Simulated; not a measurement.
# MnSi (P2_13): phonons up a ladder of methods, part 2 of 3

Which level is worth its cost for the vibrations of MnSi (P2_13)?

DFT PBEsol, scalar-relativistic, plane waves, PAW (the session's first sound run).

So far, highest optical mode at the zone centre (no LO-TO term) (cm⁻¹): step 5 (phonons at this level, level PBEsol, PAW) 481.

The database entry behind the starting cell differs from later determinations by our own check (0.1 to 0.3 % short, probably kX units), so it need not match the best structure at ambient conditions.

### Step 6. Relaxation at the next level, level LDA, PAW

LDA is the simplest rung. It overbinds, so a smaller cell is to be expected. The cell is relaxed at this level first, starting from the base cell; the level goes from PBEsol, PAW to LDA, PAW.

This step: DFT LDA, scalar-relativistic, plane waves, PAW.

Input file input.yaml:

```yaml
crystal:
  lattice:
    - [4.47020341, 0.0, 0.0]
    - [0.0, 4.47020341, 0.0]
    - [0.0, 0.0, 4.47020341]
  atoms:
    - { symbol: Mn, position: [0.1370917753, 0.1370917753, 0.1370917753], spin: 0.98 }
    - { symbol: Mn, position: [0.3629082247, 0.8629082247, 0.6370917753], spin: 0.98 }
    - { symbol: Mn, position: [0.6370917753, 0.3629082247, 0.8629082247], spin: 0.98 }
    - { symbol: Mn, position: [0.8629082247, 0.6370917753, 0.3629082247], spin: 0.98 }
    - { symbol: Si, position: [0.8453578294, 0.8453578294, 0.8453578294] }
    - { symbol: Si, position: [0.6546421706, 0.1546421706, 0.3453578294] }
    - { symbol: Si, position: [0.3453578294, 0.6546421706, 0.1546421706] }
    - { symbol: Si, position: [0.1546421706, 0.3453578294, 0.6546421706] }
kpoints:
  mp_grid: { grid: [8, 8, 8] }
hamiltonian:
  xc: lda
scf:
  occupations: { method: gaussian, width: 0.15 }
output:
  forces: true
  stress: true
  eigenvalues: true
  populations: true
magnetization:
  spin_polarized: true
relax:
  adjacent_minimum: "off"
  f_tol: 0.001
  max_steps: 60
  cell: { stress_tol: 0.01 }
```

Started as:

```
> dft run input.yaml --threads 16 --pin off --max-ram 61440MiB --backend cuda --events-out ev --progress --plain --runs-dir out
```

Numbers of over 12 decimals in the logs are rounded to 6 here.

Output:

```text
[...]
GPU FFT provider: cuFFT
GPU libraries: cuBLAS 13.8.1, cuFFT 12.4.0, cuSOLVER 12.3.2
[...]
Crystal: 8 atoms, lattice volume = 89.327 Å³
Basis set: ecut = 420 eV, 1743 PW (Γ)
Bands: 48, of which v1, the nominal top of the filled ones, is band 38 counted from 1 (37 counted from 0)
Symmetry: 12 space group operations
[...]
--- Löwdin populations: 8 sites ---
  site symbol       q [e]    m [muB]
     0     Mn     14.7483     0.6844
     1     Mn     14.7483     0.6844
     2     Mn     14.7483     0.6844
     3     Mn     14.7483     0.6844
     4     Si      4.0209    -0.0500
     5     Si      4.0209    -0.0500
     6     Si      4.0209    -0.0500
     7     Si      4.0209    -0.0500
  spilling = 0.012145 (of n_electrons = 76.000000)
[key lines of the parts left out:]
SCF converged after 8 iterations
Magnetization: 2.5394 μB (39.2697 up, 36.7303 down)
Free energy (F): -17804.253900 eV
Fermi energy:    16.853308 eV
P = ⅓ Tr σ = -0.0002 GPa (-0.002 kbar)
```

Run time: 6.8 s. Hardware: 1 × NVIDIA GB200 with 16 threads of Arm Neoverse V2, shared host; peak memory 1 GiB; 28 s of CPU time.

Relaxation path:

| step | energy less that of the first step (eV) | largest force component (eV/Å) | pressure (GPa) | volume (Å³) |
| --- | --- | --- | --- | --- |
| 1 | 0.0000 | 0.0480 | -6.28 | 89.33 |
| 2 | -0.0429 | 0.0218 | -2.56 | 87.80 |
| 3 | -0.0512 | 0.0004 | 0.10 | 86.78 |
| 4 | -0.0512 | 0.0000 | 0.00 | 86.82 |
| 5* | -0.0501 | 0.0001 | -0.02 | 86.82 |
| 6 | -0.0501 | 0.0000 | 0.00 | 86.81 |
| 7* | -0.0501 | 0.0000 | 0.00 | 86.81 |

Relaxation steps marked * repeat the geometry before them on a plane-wave basis chosen anew for their cell, so energy and pressure can jump there.

Forces are held to the 12 operations that the run works with; a distortion that breaks them can't arise in this run.

| conventional cell, symmetrised | before | after | change |
| --- | --- | --- | --- |
| a (Å) | 4.470 | 4.428 | -0.9 % |
| b (Å) | 4.470 | 4.428 | -0.9 % |
| c (Å) | 4.470 | 4.428 | -0.9 % |
| volume (Å³/atom) | 11.17 | 10.85 | -2.8 % |

Final coordinates:

```cif
data_structure
_symmetry_space_group_name_H-M 'P 1'
_symmetry_Int_Tables_number 1
_cell_length_a 4.4278
_cell_length_b 4.4278
_cell_length_c 4.4278
_cell_angle_alpha 90.000
_cell_angle_beta 90.000
_cell_angle_gamma 90.000
_cell_volume 86.81
loop_
_atom_site_label
_atom_site_type_symbol
_atom_site_fract_x
_atom_site_fract_y
_atom_site_fract_z
_atom_site_occupancy
Mn1 Mn 0.13734 0.13734 0.13734 1
Mn2 Mn 0.36266 0.86266 0.63734 1
Mn3 Mn 0.63734 0.36266 0.86266 1
Mn4 Mn 0.86266 0.63734 0.36266 1
Si5 Si 0.84539 0.84539 0.84539 1
Si6 Si 0.65461 0.15461 0.34539 1
Si7 Si 0.34539 0.65461 0.15461 1
Si8 Si 0.15461 0.34539 0.65461 1
```

This step gave:

* magnetization: 2.539 μB
* absolute magnetization: 2.812 μB
* site moments: 0.6200, 0.6200, 0.6200, 0.6200, -0.01698, -0.01698, -0.01698, -0.01698 μB
* pressure: -1.89e-4 GPa
* volume per atom: 10.85 Å³

The volume is 10.85 Å³/atom, -2.8 % against the base level.

### Step 7. Phonons at this level, level LDA, PAW

Phonons at this level's own cell.

Input file input.yaml:

```yaml
crystal:
  lattice:
    - [4.4277787384, 0.0, 0.0]
    - [0.0, 4.4277787384, 0.0]
    - [0.0, 0.0, 4.4277787384]
  atoms:
    - { symbol: Mn, position: [0.1373440284, 0.1373440284, 0.1373440284], spin: 0.68 }
    - { symbol: Mn, position: [0.3626559716, 0.8626559716, 0.6373440284], spin: 0.68 }
    - { symbol: Mn, position: [0.6373440284, 0.3626559716, 0.8626559716], spin: 0.68 }
    - { symbol: Mn, position: [0.8626559716, 0.6373440284, 0.3626559716], spin: 0.68 }
    - { symbol: Si, position: [0.845389588, 0.845389588, 0.845389588] }
    - { symbol: Si, position: [0.654610412, 0.154610412, 0.345389588] }
    - { symbol: Si, position: [0.345389588, 0.654610412, 0.154610412] }
    - { symbol: Si, position: [0.154610412, 0.345389588, 0.654610412] }
kpoints:
  mp_grid: { grid: [8, 8, 8] }
hamiltonian:
  xc: lda
scf:
  occupations: { method: gaussian, width: 0.15 }
output:
  eigenvalues: true
  populations: true
magnetization:
  spin_polarized: true
phonons:
  method: dfpt
```

Output:

```text
[...]
Crystal: 8 atoms, lattice volume = 86.808 Å³
Basis set: ecut = 420 eV, 1743 PW (Γ), exchange–correlation on 60×60×60 points (8 copies of the dense FFT grid, shifted against one another)
Bands: 48, of which v1, the nominal top of the filled ones, is band 38 counted from 1 (37 counted from 0)
Symmetry: 12 space group operations
[...]
k-points: 45 of 512 (time reversal used)
[...]
--- Löwdin populations: 8 sites ---
  site symbol       q [e]    m [muB]
     0     Mn     14.7483     0.6844
     1     Mn     14.7483     0.6844
     2     Mn     14.7483     0.6844
     3     Mn     14.7483     0.6844
     4     Si      4.0209    -0.0500
     5     Si      4.0209    -0.0500
     6     Si      4.0209    -0.0500
     7     Si      4.0209    -0.0500
  spilling = 0.012145 (of n_electrons = 76.000000)
[key lines of the parts left out:]
SCF converged after 7 iterations
Magnetization: 2.5394 μB (39.2697 up, 36.7303 down)
Free energy (F): -17804.253904 eV
Fermi energy:    16.853308 eV
```

Wall time 8.7 s (1 × NVIDIA GB200 with 16 threads); peak memory 3.5 GiB; 44 s of CPU time.

Patterns of degenerate modes are one choice out of their space. The modes at Γ (shares of kinetic energy by element, %):

| mode | frequency (cm⁻¹) | symmetry | Mn % | Si % |
| --- | --- | --- | --- | --- |
| 1 | 0.0 | acoustic | 66 | 34 |
| 2 | 0.0 | acoustic | 66 | 34 |
| 3 | 0.0 | acoustic | 66 | 34 |
| 4 | 212.0 | E | 49 | 51 |
| 5 | 212.0 | E | 49 | 51 |
| 6 | 219.8 | T | 64 | 36 |
| 7 | 219.8 | T | 64 | 36 |
| 8 | 219.8 | T | 64 | 36 |
| 9 | 270.1 | T | 72 | 28 |
| 10 | 270.1 | T | 72 | 28 |
| 11 | 270.1 | T | 72 | 28 |
| 12 | 296.6 | A | 97 | 3 |
| 13 | 352.1 | T | 45 | 55 |
| 14 | 352.1 | T | 45 | 55 |
| 15 | 352.1 | T | 45 | 55 |
| 16 | 355.1 | E | 51 | 49 |
| 17 | 355.1 | E | 51 | 49 |
| 18 | 366.3 | T | 29 | 71 |
| 19 | 366.3 | T | 29 | 71 |
| 20 | 366.3 | T | 29 | 71 |
| 21 | 428.4 | A | 3 | 97 |
| 22 | 489.1 | T | 24 | 76 |
| 23 | 489.1 | T | 24 | 76 |
| 24 | 489.1 | T | 24 | 76 |

The highest optical mode at the zone centre (no LO-TO term) is 489.1 cm⁻¹, +8.6 cm⁻¹ against the base run, at a volume -2.8 % from the base. Acoustic zeros apart, the lowest mode solved is real, 212 cm⁻¹.

### Step 8. Relaxation at the next level, level PBE, PAW

PBE is the common GGA; it tends to give cells a little large. The cell is relaxed at this level first, starting from the base cell; the level goes from PBEsol, PAW to PBE, PAW.

This step: DFT PBE, scalar-relativistic, plane waves, PAW.

Input file input.yaml:

```yaml
crystal:
  lattice:
    - [4.47020341, 0.0, 0.0]
    - [0.0, 4.47020341, 0.0]
    - [0.0, 0.0, 4.47020341]
  atoms:
    - { symbol: Mn, position: [0.1370917753, 0.1370917753, 0.1370917753], spin: 0.98 }
    - { symbol: Mn, position: [0.3629082247, 0.8629082247, 0.6370917753], spin: 0.98 }
    - { symbol: Mn, position: [0.6370917753, 0.3629082247, 0.8629082247], spin: 0.98 }
    - { symbol: Mn, position: [0.8629082247, 0.6370917753, 0.3629082247], spin: 0.98 }
    - { symbol: Si, position: [0.8453578294, 0.8453578294, 0.8453578294] }
    - { symbol: Si, position: [0.6546421706, 0.1546421706, 0.3453578294] }
    - { symbol: Si, position: [0.3453578294, 0.6546421706, 0.1546421706] }
    - { symbol: Si, position: [0.1546421706, 0.3453578294, 0.6546421706] }
kpoints:
  mp_grid: { grid: [8, 8, 8] }
hamiltonian:
  xc: pbe
scf:
  occupations: { method: gaussian, width: 0.15 }
output:
  forces: true
  stress: true
  eigenvalues: true
  populations: true
magnetization:
  spin_polarized: true
relax:
  adjacent_minimum: "off"
  f_tol: 0.001
  max_steps: 60
  cell: { stress_tol: 0.01 }
```

Output:

```text
[...]
GPU FFT provider: cuFFT
GPU libraries: cuBLAS 13.8.1, cuFFT 12.4.0, cuSOLVER 12.3.2
[...]
Crystal: 8 atoms, lattice volume = 89.327 Å³
Basis set: ecut = 420 eV, 1743 PW (Γ), exchange–correlation on 60×60×60 points (8 copies of the dense FFT grid, shifted against one another)
[...]
--- Löwdin populations: 8 sites ---
  site symbol       q [e]    m [muB]
     0     Mn     14.6812     1.0621
     1     Mn     14.6812     1.0621
     2     Mn     14.6812     1.0621
     3     Mn     14.6812     1.0621
     4     Si      4.0826    -0.0953
     5     Si      4.0826    -0.0953
     6     Si      4.0826    -0.0953
     7     Si      4.0826    -0.0953
  spilling = 0.012434 (of n_electrons = 76.000000)
[key lines of the parts left out:]
SCF converged after 7 iterations
Magnetization: 3.8604 μB (39.9302 up, 36.0698 down)
Free energy (F): -18142.316941 eV
Fermi energy:    16.091218 eV
P = ⅓ Tr σ = -0.0002 GPa (-0.002 kbar)
```

Wall time 6.9 s (1 × NVIDIA GB200 with 16 threads); peak memory 1.1 GiB.

Step by step:

| step | energy less that of the first step (eV) | largest force component (eV/Å) | pressure (GPa) | volume (Å³) |
| --- | --- | --- | --- | --- |
| 1 | 0.0000 | 0.0200 | 6.98 | 89.33 |
| 2 | -0.0508 | 0.0112 | 2.57 | 91.07 |
| 3 | -0.0591 | 0.0009 | 0.12 | 92.12 |
| 4 | -0.0591 | 0.0003 | 0.00 | 92.17 |
| 5* | -0.0600 | 0.0003 | 0.02 | 92.17 |
| 6 | -0.0600 | 0.0001 | 0.00 | 92.18 |
| 7* | -0.0600 | 0.0001 | 0.00 | 92.18 |

Relaxation steps marked * repeat the geometry before them on a plane-wave basis chosen anew for their cell, so energy and pressure can jump there.

Forces are held to the 12 operations that the run works with; a distortion that breaks them can't arise in this run.

| conventional cell, symmetrised | before | after | change |
| --- | --- | --- | --- |
| a (Å) | 4.470 | 4.517 | +1.1 % |
| b (Å) | 4.470 | 4.517 | +1.1 % |
| c (Å) | 4.470 | 4.517 | +1.1 % |
| volume (Å³/atom) | 11.17 | 11.52 | +3.2 % |

The relaxed structure:

```cif
data_structure
_symmetry_space_group_name_H-M 'P 1'
_symmetry_Int_Tables_number 1
_cell_length_a 4.5172
_cell_length_b 4.5172
_cell_length_c 4.5172
_cell_angle_alpha 90.000
_cell_angle_beta 90.000
_cell_angle_gamma 90.000
_cell_volume 92.18
loop_
_atom_site_label
_atom_site_type_symbol
_atom_site_fract_x
_atom_site_fract_y
_atom_site_fract_z
_atom_site_occupancy
Mn1 Mn 0.13644 0.13644 0.13644 1
Mn2 Mn 0.36356 0.86356 0.63644 1
Mn3 Mn 0.63644 0.36356 0.86356 1
Mn4 Mn 0.86356 0.63644 0.36356 1
Si5 Si 0.84518 0.84518 0.84518 1
Si6 Si 0.65482 0.15482 0.34518 1
Si7 Si 0.34518 0.65482 0.15482 1
Si8 Si 0.15482 0.34518 0.65482 1
```

The volume is 11.52 Å³/atom, +3.2 % against the base level.

### Step 9. Phonons at this level, level PBE, PAW

Phonons at this level's own cell.

Input file input.yaml:

```yaml
crystal:
  lattice:
    - [4.5172470509, 0.0, 0.0]
    - [0.0, 4.5172470509, 0.0]
    - [0.0, 0.0, 4.5172470509]
  atoms:
    - { symbol: Mn, position: [0.1364443561, 0.1364443561, 0.1364443561], spin: 1.07 }
    - { symbol: Mn, position: [0.3635556439, 0.8635556439, 0.6364443561], spin: 1.07 }
    - { symbol: Mn, position: [0.6364443561, 0.3635556439, 0.8635556439], spin: 1.07 }
    - { symbol: Mn, position: [0.8635556439, 0.6364443561, 0.3635556439], spin: 1.07 }
    - { symbol: Si, position: [0.8451822461, 0.8451822461, 0.8451822461] }
    - { symbol: Si, position: [0.6548177539, 0.1548177539, 0.3451822461] }
    - { symbol: Si, position: [0.3451822461, 0.6548177539, 0.1548177539] }
    - { symbol: Si, position: [0.1548177539, 0.3451822461, 0.6548177539] }
kpoints:
  mp_grid: { grid: [8, 8, 8] }
hamiltonian:
  xc: pbe
scf:
  occupations: { method: gaussian, width: 0.15 }
output:
  eigenvalues: true
  populations: true
magnetization:
  spin_polarized: true
phonons:
  method: dfpt
```

Output:

```text
[...]
Crystal: 8 atoms, lattice volume = 92.177 Å³
Basis set: ecut = 420 eV, 1791 PW (Γ), exchange–correlation on 64×64×64 points (8 copies of the dense FFT grid, shifted against one another)
Bands: 49, of which v1, the nominal top of the filled ones, is band 38 counted from 1 (37 counted from 0)
Symmetry: 12 space group operations
[...]
k-points: 45 of 512 (time reversal used)
[...]
--- Löwdin populations: 8 sites ---
  site symbol       q [e]    m [muB]
     0     Mn     14.6812     1.0621
     1     Mn     14.6812     1.0621
     2     Mn     14.6812     1.0621
     3     Mn     14.6812     1.0621
     4     Si      4.0826    -0.0953
     5     Si      4.0826    -0.0953
     6     Si      4.0826    -0.0953
     7     Si      4.0826    -0.0953
  spilling = 0.012434 (of n_electrons = 76.000000)
[key lines of the parts left out:]
SCF converged after 8 iterations
Magnetization: 3.8604 μB (39.9302 up, 36.0698 down)
Free energy (F): -18142.316941 eV
Fermi energy:    16.091217 eV
```

The job ended after 10 s (1 × NVIDIA GB200 with 16 threads; peak memory 3.7 GiB; 45 s of CPU time).

The highest optical mode at the zone centre (no LO-TO term) is 462.7 cm⁻¹, -17.8 cm⁻¹ against the base run, at a volume +3.2 % from the base. Acoustic zeros apart, the lowest mode solved is real, 209 cm⁻¹.

(Continued in part 3 of 3.)

[Logs are printed without paths, hosts, clocks, repeated set-up lines and the standing remarks that a program may print on its own settings, such as how far it seeks lower states.]

[Hosts, paths, dates, database ids (printed as entryN), source tags and the programs' standing remarks are cut or masked in the printed files.]
